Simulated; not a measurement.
# Angle-resolved view of the (100) face of PbF2 (slab Pb5F12), part 2 of 3

How far below the vacuum do the levels of the (100) face of PbF2 (slab Pb5F12) lie, and where along the normal do they sit?

DFT, PBE, plane-wave PAW, default files, scalar-relativistic (the session's first sound run).

So far, work function, upper face (eV): step 3 (relaxation) 8.14.

### 4. Bands by layer

The main run: bands along the zone's path, each state's share in the top and middle regions, the DOS and the planar potential.

input.yaml reads:

```yaml
crystal:
  lattice:
    - [4.1912481663, 0.0, 0.0]
    - [-4.1912481663, 4.1912481663, 0.0]
    - [0.0, 0.0, 27.8183]
  atoms:
    - { symbol: F, position: [0.5, 0.5, 0.7548863918] }
    - { symbol: F, position: [0.5, 1.0, 0.7548863918] }
    - { symbol: Pb, position: [1.0, 0.5, 0.7215064611] }
    - { symbol: F, position: [0.5, 1.0, 0.6621073539] }
    - { symbol: F, position: [0.5, 0.5, 0.6621073539] }
    - { symbol: Pb, position: [1.0, 1.0, 0.6081934599] }
    - { symbol: F, position: [0.5, 1.0, 0.553268172] }
    - { symbol: F, position: [0.5, 0.5, 0.553268172] }
    - { symbol: Pb, position: [1.0, 0.5, 0.5] }
    - { symbol: F, position: [0.5, 1.0, 0.446731828] }
    - { symbol: F, position: [0.5, 0.5, 0.446731828] }
    - { symbol: Pb, position: [1.0, 1.0, 0.3918065401] }
    - { symbol: F, position: [0.5, 0.5, 0.3378926461] }
    - { symbol: F, position: [0.5, 1.0, 0.3378926461] }
    - { symbol: Pb, position: [1.0, 0.5, 0.2784935389] }
    - { symbol: F, position: [0.5, 1.0, 0.2451136082] }
    - { symbol: F, position: [0.5, 0.5, 0.2451136082] }
kpoints:
  mp_grid: { grid: [12, 12, 1] }
scf:
  occupations: { method: fermi_dirac, width: 0.05 }
  n_extra_bands: 17
hamiltonian:
  xc: pbe
  pseudopotentials: { kind: paw }
output:
  forces: true
  write_potential: true
  volumetric_format: []
  dos:
    projected:
      site_lists:
        layer_1: [1, 0]
        layer_2: [2]
        layer_3: [4, 3]
        middle: [8]
        other_layers: [5, 6, 7, 9, 10, 11, 12, 13, 14, 15, 16]
    de: 0.05
    e_range: [-30, 12]
    method: { smearing: { sigma: 0.15, scheme: gaussian } }
  eigenstates:
    kpoints:
      - [0.5, 0.0, 0.0]
      - [0.45, 0.0, 0.0]
      - [0.4, 0.0, 0.0]
      - [0.35, 0.0, 0.0]
      - [0.3, 0.0, 0.0]
      - [0.25, 0.0, 0.0]
      # [... 22 more points ...]
      - [0.07142857, 0.07142857, 0.0]
      - [0.03571429, 0.03571429, 0.0]
    e_range: [-8.0, 4.0]
    unfold:
      supercell_matrix: [[1, 0, 0], [0, 1, 0], [0, 0, 1]]
      layers:
        axis: 3
        edges: [0.101323, 0.308192, 0.436919, 0.563081, 0.691806, 0.898675]
```

Started as:

```sh
dft run input.yaml --threads 4 --pin off --max-ram 14336MiB --backend cpu --events-out ev --progress --plain --runs-dir out
```

Numbers of over 12 decimals in the logs are rounded to 6 here.

Log:

```text
[...]
Crystal: 17 atoms, lattice volume = 488.672 Å³
Basis set: ecut = 420 eV, 9425 PW (Γ), exchange–correlation on 60×80×384 points (8 copies of the dense FFT grid, shifted against one another)
Bands: 94, of which v1, the nominal top of the filled ones, is band 77 counted from 1 (76 counted from 0)
Symmetry: 16 space group operations
[...]
k-points: 28 of 144
[...]
SCF iter   1: F=—  HF=-69235.837846 eV  |F-HF|=—  |Δ(HF+E_count)|=         —  Δρ=4.85e-3  dr2=5.89e-1  ethr=1.77e-3  ⟨swp⟩=6.0  Hψ=11112  notcnv=0  defer=111
[...]
SCF iter  13: F=-69235.686751 eV  HF=-69235.686751 eV  |F-HF|=3.09e-8  |Δ(HF+E_count)|=   8.86e-8  Δρ=1.67e-6  dr2=4.33e-8  ethr=6.49e-11  ⟨swp⟩=16.6  Hψ=24077  notcnv=0
SCF 1 converged in 13 iterations: F = -69235.686751 eV  dr2 = 4.33e-8
[...]
SCF converged after 13 iterations
Free energy (F): -69235.686751 eV
[...]
Internal energy: -69235.652770 eV  (E = F + TS)
E sigma→0 (E₀):  -69235.669760 eV
Entropy (-TS):   -0.033981 eV (-1.999 meV/atom)
Fermi energy:    -0.704489 eV
[...]
--- Forces (eV/Å), atoms counted from 1 ---
  atom   1  F      0.00000000     0.00000000    -0.01412469
  atom   2  F      0.00000000     0.00000000    -0.01412469
  atom   3  Pb     0.00000000    -0.00000000     0.01400168
  atom   4  F      0.00000000    -0.00000000     0.00640446
  atom   5  F      0.00000000     0.00000000     0.00640446
  atom   6  Pb     0.00000000     0.00000000    -0.01488274
  atom   7  F      0.00000000     0.00000000     0.13713201
  atom   8  F     -0.00000000     0.00000000     0.13713201
  atom   9  Pb     0.00000000     0.00000000     0.00000000
  atom  10  F      0.00000000     0.00000000    -0.13713201
  atom  11  F     -0.00000000     0.00000000    -0.13713201
  atom  12  Pb     0.00000000     0.00000000     0.01488274
  atom  13  F      0.00000000     0.00000000    -0.00640446
  atom  14  F      0.00000000    -0.00000000    -0.00640446
  atom  15  Pb     0.00000000     0.00000000    -0.01400168
  atom  16  F      0.00000000     0.00000000     0.01412469
  atom  17  F      0.00000000     0.00000000     0.01412469
  max |Σ_I F_I| component: 8.50e-17 eV/Å
--- Band table (eV; the first three rows and the last of 28) ---
  k-point 0: bands = [... 73 lower, -2.1974, -2.1350, -2.0770, -1.7257, -1.2600, 3.5278, 3.7223, 4.1647, ... 13 higher]
  k-point 1: bands = [... 73 lower, -2.2028, -2.0403, -1.9388, -1.6300, -1.2208, 3.6395, 3.8115, 4.2075, ... 13 higher]
  k-point 2: bands = [... 73 lower, -2.0749, -1.8064, -1.6293, -1.4126, -1.1271, 3.9456, 4.0483, 4.2995, ... 13 higher]
  k-point 27: bands = [... 73 lower, -1.1933, -1.1189, -0.9497, -0.1057, -0.1043, 3.8084, 3.8084, 4.6022, ... 13 higher]
```

Elapsed: 52 s, on 4 threads of Arm Neoverse V1, shared host; peak memory 2 GiB; 3.4 min of CPU time.

This step gave:

| Property | Result |
| --- | --- |
| free energy | -69235.6868 eV |
| energy at zero smearing | -69235.6698 eV |
| smearing term TS | 0.03398 eV |
| Fermi energy | -0.7045 eV |
| zero of energy | Fermi level |
| share of occupied states in no projected shell | 0.0028 of the occupied states in the window |
| DOS at the Fermi level | 4.249 states/eV/cell |
| work function, upper face | 8.138 eV |
| work function, lower face | 8.138 eV |

A(k,E), total over k along the path and E. Zero: Fermi level.

Values in eV⁻¹, 12 rows by 16 columns, each cell a mean:
```
 0.0  0.0  0.0  0.0  0.0  0.0  0.0  0.0  0.0  0.0  0.0  0.0  0.0  0.0  0.0  0.0
 0.1  0.1  0.1  0.1  0.0  0.1  0.1  0.1  0.1  0.1  0.1  0.1  0.1  0.0  0.1  0.1
 0.2  0.1  0.1  0.1  0.1  0.1  0.1  0.1  0.1  0.1  0.1  0.1  0.1  0.1  0.1  0.1
 2.2  2.1  0.8  0.2  0.2  0.3  1.5  2.0  2.1  2.2  2.1  1.0  0.2  0.2  0.4  1.8
 3.2  3.2  4.1  3.1  2.2  3.8  3.8  3.3  3.3  3.2  3.2  4.0  3.0  2.3  4.0  3.6
12.8 10.8  9.5 11.5 13.6  9.8  6.6  6.4  8.1 10.1  8.9  8.6 11.7 13.3  9.0  6.5
 7.7  9.7 11.8 12.3 11.7 13.3 14.1 14.2 12.0 10.2 11.4 12.4 12.4 11.9 13.5 14.2
 9.1 10.0  9.6  7.8  6.5  8.3 10.3 10.5 10.6 10.2 10.4  9.9  7.7  6.6  8.7 10.3
 1.6  0.9  1.0  1.9  3.0  1.4  0.6  0.6  0.7  0.8  0.7  0.9  2.0  2.8  1.2  0.6
 0.2  0.3  0.8  2.2  2.8  1.8  0.6  0.3  0.3  0.3  0.3  0.8  2.3  2.7  1.6  0.5
 2.8  2.9  3.6  2.8  2.2  3.2  4.4  4.5  3.2  2.9  3.0  3.7  2.8  2.3  3.5  4.5
 2.0  2.1  0.8  0.2  0.2  0.2  0.3  0.5  1.7  2.1  2.0  0.8  0.2  0.2  0.2  0.3
```
Columns: k along the path (Å⁻¹) from 0 to 4.24 (not evenly spaced); rows upwards: E (eV) from -7.7 to 3.7.

A(k,E), top over k along the path and E. Zero: Fermi level.

Values in eV⁻¹, 12 rows by 16 columns, each cell a mean:
```
0.01 0.01 0.01 0.01 0.01 0.01 0.01 0.01 0.01 0.01 0.01 0.01 0.01 0.01 0.01 0.01
0.01 0.01 0.01 0.01 0.01 0.01 0.01 0.01 0.01 0.01 0.01 0.01 0.01 0.01 0.01 0.01
0.06 0.03 0.02 0.02 0.01 0.02 0.02 0.02 0.03 0.03 0.03 0.02 0.02 0.01 0.02 0.02
0.67 0.67 0.22 0.04 0.03 0.06 0.47 0.64 0.66 0.67 0.67 0.27 0.04 0.03 0.08 0.54
0.14 0.17 0.65 0.51 0.22 0.67 0.38 0.18 0.18 0.16 0.15 0.59 0.48 0.26 0.71 0.29
1.91 1.89 1.90 2.67 3.25 2.46 1.91 1.89 1.88 1.87 1.88 1.93 2.78 3.20 2.32 1.90
2.36 2.23 1.90 1.33 1.05 1.37 1.68 1.70 2.00 2.23 2.16 1.82 1.27 1.07 1.45 1.68
1.01 1.18 1.46 1.28 0.95 1.39 1.72 1.76 1.46 1.21 1.30 1.52 1.24 0.98 1.46 1.75
0.14 0.11 0.19 0.54 0.93 0.41 0.15 0.13 0.11 0.11 0.10 0.18 0.59 0.89 0.34 0.14
0.03 0.03 0.06 0.38 0.59 0.25 0.05 0.04 0.03 0.03 0.03 0.06 0.40 0.56 0.19 0.04
0.03 0.06 0.55 0.46 0.23 0.59 0.75 0.70 0.18 0.05 0.08 0.57 0.44 0.25 0.65 0.74
0.73 0.80 0.29 0.03 0.02 0.03 0.09 0.15 0.68 0.82 0.79 0.26 0.03 0.02 0.04 0.10
```
Columns: k along the path (Å⁻¹) from 0 to 4.24 (not evenly spaced); rows upwards: E (eV) from -7.7 to 3.7.

A(k,E), middle over k along the path and E. Zero: Fermi level.

Ten even steps from '_' (0.0 eV⁻¹) to '@' (6.0 eV⁻¹), each cell a mean:
```
____________________________________________________________
____________________________________________________________
____________________________________________________________
____________________________________________________________
____________________________________________________________
____________________________________________________________
____________________________________________________________
--::::::....________....::::::::::::::::::....________..::::
......::..............::....................................
________..............______________________............____
@@@@%%**++++**##%%**==::......--++####**====++**%%##++--::..
::--==++++**##****##%%%%%%%%%%##++++++******####****##%%%%%%
....::--++++========++**##%%##==--::::::==++++======++**##%%
..::--++++============++++====****++==++++++==========++++==
++++==::..............________....::--::................____
____________________________________________________________
____________________________________________________________
____________..______..______________________....____..______
______......________....::::::..________......________..::::
------::........................::::----::..................
____________________________________________________________
____________________________________________________________
```
Columns: k along the path (Å⁻¹) from 0 to 4.24 (not evenly spaced); rows upwards: E (eV) from -7.7 to 3.7.

Peaks of A(k,E) at the labelled points: for each region the eleven nearest the zero at most, each over 6 % of that point's highest, and the highest may be left out; weight and spread sum the levels within three half widths or 0.3 eV, so near peaks share levels. Peaks of the spectral function, the first 40 of 143 rows:

```
point  weight on  E (eV)  A (1/eV)  weight near the peak  rms spread of levels (eV)
(½,0)      total   -3.86     16.24                     7                      0.093
(½,0)      total   -3.44     10.27                     4                      0.109
(½,0)      total   -3.02      9.29                     2                          0
(½,0)      total   -2.66     9.935                     4                      0.141
(½,0)      total   -2.36     13.07                     4                      0.051
(½,0)      total    -2.3     13.12                     4                      0.051
(½,0)      total   -1.76     29.87                    12                      0.082
(½,0)      total   -1.34     10.05                     4                      0.148
(½,0)      total   -0.44      7.44                     3                      0.102
(½,0)      total   -0.26     5.435                     3                      0.102
(½,0)      total     0.6     8.142                     2                      0.001
(½,0)        top   -7.66     3.453                 0.874                          0
(½,0)        top   -3.88     1.075                 0.421                      0.104
(½,0)        top   -3.66     0.988                 0.761                      0.191
(½,0)        top   -3.44     1.596                 0.485                        0.1
(½,0)        top      -3     1.793                 0.367                          0
(½,0)        top   -2.66     4.328                 1.332                      0.124
(½,0)        top   -2.28      4.81                 1.343                      0.045
(½,0)        top   -1.76     2.948                 0.981                      0.075
(½,0)        top   -1.64     2.453                 0.981                      0.075
(½,0)        top   -1.34     4.067                 1.351                      0.133
(½,0)        top     0.6     2.809                 0.701                      0.001
(½,0)     middle   -6.58     4.854                 1.235                      0.006
(½,0)     middle   -3.78     5.638                 2.243                      0.086
(½,0)     middle   -3.02     2.619                 0.605                          0
(½,0)     middle   -2.38     3.381                 0.786                      0.037
(½,0)     middle   -1.72     12.32                 3.823                      0.049
(½,0)     middle   -0.42     2.571                 1.471                      0.104
(½,0)     middle   -0.24     3.811                 1.471                      0.104
    Γ      total   -3.98     16.43                     4                      0.005
    Γ      total   -3.54     9.331                     2                          0
    Γ      total    -3.2     9.866                     4                      0.143
    Γ      total   -2.92     11.14                     8                      0.209
    Γ      total    -2.7     16.92                     6                      0.107
    Γ      total   -2.36     7.735                     4                      0.224
    Γ      total   -2.06     24.91                    10                      0.105
    Γ      total   -1.76     26.42                    15                      0.178
    Γ      total    -1.5     15.25                     9                      0.142
    Γ      total   -1.02     5.286                     1                          0
    Γ      total   -0.56     4.498                     1                          0
```

The DOS has structure finer than the step of the table below, so its rows give means over 2 eV, whole bins alone (the curve runs from -23.4 to 8.03 eV). Peaks (eV: height): total -21.0: 46.8, -15.2: 52.5, -14.7: 84.7, -1.9: 36.2; F 2p -3.1: 21.0, -1.8: 35.6, -0.4: 7.66; Pb 6s -6.4: 6.93, -0.4: 3.62; Pb 6p -3.7: 2.94, 5.0: 7.50, 6.0: 9.80, 7.4: 13.0; F 2s -21.0: 43.8.

The DOS by E, zero at the Fermi level; means over each step; values in states/eV/cell:

```
E (eV)  total     F 2p    Pb 6s    Pb 6p     F 2s    Pb 5d
   -22   6.69  0.00752   0.0881    0.386     6.12   0.0792
   -20   5.31  0.00213   0.0126    0.184     5.04   0.0622
   -18      0        0        0        0        0        0
   -16   8.44   0.0584  0.00177  0.00292   0.0502     8.33
   -14   16.6   0.0604   8.2e-4  0.00332   0.0872     16.4
   -12      0        0        0        0        0        0
   -10      0        0        0        0        0        0
    -8  0.609    0.248    0.351  0.00140  0.00587   9.5e-4
    -6   4.38     1.41     2.84   0.0215   0.0956  0.00486
    -4   9.90     8.46   0.0393     1.25   0.0565   0.0316
    -2   21.6     20.9    0.119    0.414   0.0374   0.0769
     0   4.48     2.96     1.41   0.0520   0.0235  0.00372
     2      0        0   8.8e-6        0        0        0
     4   1.42    0.124   0.0312     1.14   0.0987   4.9e-4
     6   7.13    0.746   0.0687     5.89    0.274  0.00265
```

Simulated valence spectra by photon energy, shown to 13 eV, since a deeper line would dwarf them at some energies; the 100 % can be that line's tail at the edge; this run's widths, added to any smearing of the DOS itself: Gaussian 0.15 eV, Lorentzian 0.2 eV plus 0.05 an eV of depth. Intensity against binding energy, zero at the Fermi level; values in % of the maximum within 13 eV:

| binding energy (eV) | 21.2 eV | 40.8 eV | 1486.7 eV | 8047.8 eV | 9251.7 eV |
| --- | --- | --- | --- | --- | --- |
| -1.0 | 1.27 | 1.46 | 2.71 | 2.65 | 2.79 |
| -0.5 | 2.15 | 2.28 | 3.75 | 4.06 | 4.39 |
| 0.0 | 8.96 | 8.43 | 13.2 | 20.4 | 23.1 |
| 0.5 | 20.8 | 17.3 | 27.8 | 44.6 | 51.0 |
| 1.0 | 17.6 | 17.7 | 17.1 | 17.4 | 19.4 |
| 1.5 | 64.3 | 69.4 | 39.9 | 12.5 | 12.8 |
| 2.0 | 97.9 | 94.8 | 62.8 | 17.4 | 17.4 |
| 2.5 | 75.9 | 74.6 | 53.6 | 20.6 | 21.1 |
| 3.0 | 59.4 | 53.4 | 46.7 | 26.1 | 27.6 |
| 3.5 | 55.4 | 51.5 | 45.2 | 30.8 | 33.1 |
| 4.0 | 25.8 | 25.7 | 23.1 | 18.1 | 19.5 |
| 4.5 | 6.37 | 6.65 | 9.49 | 9.75 | 10.5 |
| 5.0 | 3.61 | 3.92 | 9.80 | 14.2 | 15.7 |
| 5.5 | 4.01 | 4.04 | 15.5 | 28.8 | 32.5 |
| 6.0 | 6.89 | 6.04 | 27.3 | 58.1 | 66.3 |
| 6.5 | 9.16 | 8.22 | 33.7 | 72.7 | 83.0 |
| 7.0 | 5.62 | 6.30 | 21.1 | 39.2 | 44.2 |
| 7.5 | 3.22 | 4.34 | 14.7 | 23.4 | 25.8 |
| 8.0 | 1.35 | 2.62 | 11.0 | 14.0 | 14.9 |
| 8.5 | 0.738 | 2.22 | 10.9 | 12.0 | 12.4 |
| 9.0 | 0.515 | 2.27 | 12.0 | 12.5 | 12.8 |
| 9.5 | 0.395 | 2.50 | 13.8 | 14.1 | 14.2 |
| 10.0 | 0.319 | 2.87 | 16.5 | 16.5 | 16.6 |
| 10.5 | 0.266 | 3.42 | 20.1 | 20.0 | 20.1 |
| 11.0 | 0.226 | 4.23 | 25.4 | 25.2 | 25.3 |
| 11.5 | - | 5.43 | 33.2 | 32.9 | 32.9 |
| 12.0 | - | 7.30 | 45.4 | 45.1 | 45.1 |
| 12.5 | - | 10.4 | 66.1 | 65.9 | 65.9 |

Maxima picked by a test of local sharpness, so broad peaks and shoulders can be missing; peaks within 0.45 eV of a curve's cut are left out. Valence peaks, by row:

| photon energy (eV) | binding energy (eV) | height (% of the maximum within 13 eV) | main shell | its share (%) |
| --- | --- | --- | --- | --- |
| 21.2 | 6.4 | 9.349 | F 2p | 81.62 |
| 21.2 | 3.1 | 59.7 | F 2p | 96.39 |
| 21.2 | 1.85 | 100 | F 2p | 99.61 |
| 21.2 | 0.45 | 21.18 | F 2p | 94.81 |
| 40.8 | 21.05 | 8.201 | F 2s | 57.72 |
| 40.8 | 15.05 | 221.7 | Pb 5d | 99.67 |
| 40.8 | 6.5 | 8.248 | F 2p | 84.75 |
| 40.8 | 1.8 | 100 | F 2p | 98.99 |
| 40.8 | 0.5 | 17.45 | F 2p | 96.92 |
| 1487 | 21.05 | 200.3 | F 2s | 90.54 |
| 1487 | 14.8 | 1240 | Pb 5d | 99.59 |
| 1487 | 6.4 | 34.84 | Pb 6s | 65.12 |
| 1487 | 3.15 | 47.63 | F 2p | 67.57 |
| 1487 | 1.95 | 63.12 | F 2p | 85.97 |
| 1487 | 0.4 | 29.14 | Pb 6s | 49.27 |
| 8048 | 21.05 | 107.7 | F 2s | 79.07 |
| 8048 | 14.8 | 1243 | Pb 5d | 99.8 |
| 8048 | 6.35 | 76.3 | Pb 6s | 90.5 |
| 8048 | 3.45 | 30.94 | Pb 6p | 62.11 |
| 8048 | 0.4 | 48.23 | Pb 6s | 90.99 |
| 9252 | 21.05 | 107.5 | F 2s | 78.3 |
| 9252 | 14.8 | 1243 | Pb 5d | 99.8 |
| 9252 | 6.35 | 87.31 | Pb 6s | 91.72 |
| 9252 | 3.5 | 33.17 | Pb 6p | 65.07 |
| 9252 | 0.4 | 55.17 | Pb 6s | 92.26 |

The planar mean, electrostatic potential oscillates, so the rows of the table below give means over windows of 1 Å about each position, cut where the curve ends. Its maxima inside the range that stand out by 2 % of the span (Å: eV): 8.7: 2.68, 10.0: 1.31, 11.9: 1.47, 13.0: 1.20, 14.8: 1.20, 15.9: 1.47, 17.8: 1.31, 19.1: 2.68. Its minima: 7.1: -5.15, 9.4: -1.35, 10.9: -3.66, 12.5: -1.44, 13.9: -3.51, 15.4: -1.44, 17.0: -3.66, 18.4: -1.35, 20.7: -5.15.

From the Fermi level. The planar mean, electrostatic potential by z; means over each step:

| z (Å) | planar mean, electrostatic potential (eV) |
| --- | --- |
| 0 | 8.14 |
| 1 | 8.14 |
| 2 | 8.14 |
| 3 | 8.14 |
| 4 | 8.14 |
| 5 | 8.10 |
| 6 | 6.18 |
| 7 | -3.35 |
| 8 | -2.32 |
| 9 | 0.643 |
| 10 | -0.278 |
| 11 | -2.98 |
| 12 | -0.00368 |
| 13 | -0.298 |
| 14 | -2.88 |
| 15 | -0.224 |
| 16 | -0.0655 |
| 17 | -3.03 |
| 18 | -0.146 |
| 19 | 0.825 |
| 20 | -3.00 |
| 21 | -2.17 |
| 22 | 7.18 |
| 23 | 8.12 |
| 24 | 8.14 |
| 25 | 8.14 |
| 26 | 8.14 |
| 27 | 8.14 |

Shapes are the site's partial DOS without matrix elements, which overweights lines from ligand s bands. Table of intensity by emission energy less the core level's binding energy, zero at the Fermi level; read off at these points; values in % of the unpolarised maximum:

```
emission energy less the core level's binding energy (eV)     F K  F K, E along x  F K, E along y  F K, E along z
                                                    -23.0  0.0373          0.0355          0.0355          0.0410
                                                    -22.0  0.0508          0.0429          0.0429          0.0665
                                                    -21.0  0.0726          0.0555          0.0555           0.107
                                                    -20.0  0.0574          0.0539          0.0539          0.0643
                                                    -19.0  0.0603          0.0604          0.0604          0.0601
                                                    -18.0  0.0719          0.0738          0.0738          0.0679
                                                    -17.0  0.0971           0.102           0.102          0.0865
                                                    -16.0   0.192           0.214           0.214           0.149
                                                    -15.0   0.507           0.556           0.556           0.409
                                                    -14.0   0.246           0.255           0.255           0.228
                                                    -13.0   0.166           0.171           0.171           0.155
                                                    -12.0   0.181           0.186           0.186           0.169
                                                    -11.0   0.225           0.233           0.233           0.209
                                                    -10.0   0.307           0.320           0.320           0.279
                                                     -9.0   0.475           0.509           0.509           0.407
                                                     -8.0    1.13            1.33            1.33           0.734
                                                     -7.0    4.44            5.18            5.18            2.96
                                                     -6.0    6.12            6.17            6.17            6.03
                                                     -5.0    3.42            3.45            3.45            3.35
                                                     -4.0    24.0            24.8            24.8            22.3
                                                     -3.0    61.3            62.1            62.1            59.7
                                                     -2.0    99.1             106             106            86.1
                                                     -1.7    88.1            76.7            76.7             111
                                                     -1.0    17.7            14.9            14.9            23.2
                                                      0.0    9.04            8.32            8.32            9.08
                                                      1.0    1.31            1.26            1.26            1.39
```

[end of part 2 of 3]

[Logs are printed without paths, hosts, clocks, repeated set-up lines and the standing remarks that a program may print on its own settings, such as how far it seeks lower states.]

[Hosts, paths, dates, database ids (printed as entryN), source tags and the programs' standing remarks are cut or masked in the printed files.]

[Maps of the electrostatic potential energy from the program leave out the sawtooth potential of an applied field or a dipole correction, so their vacuum need not be flat; work functions include it.]
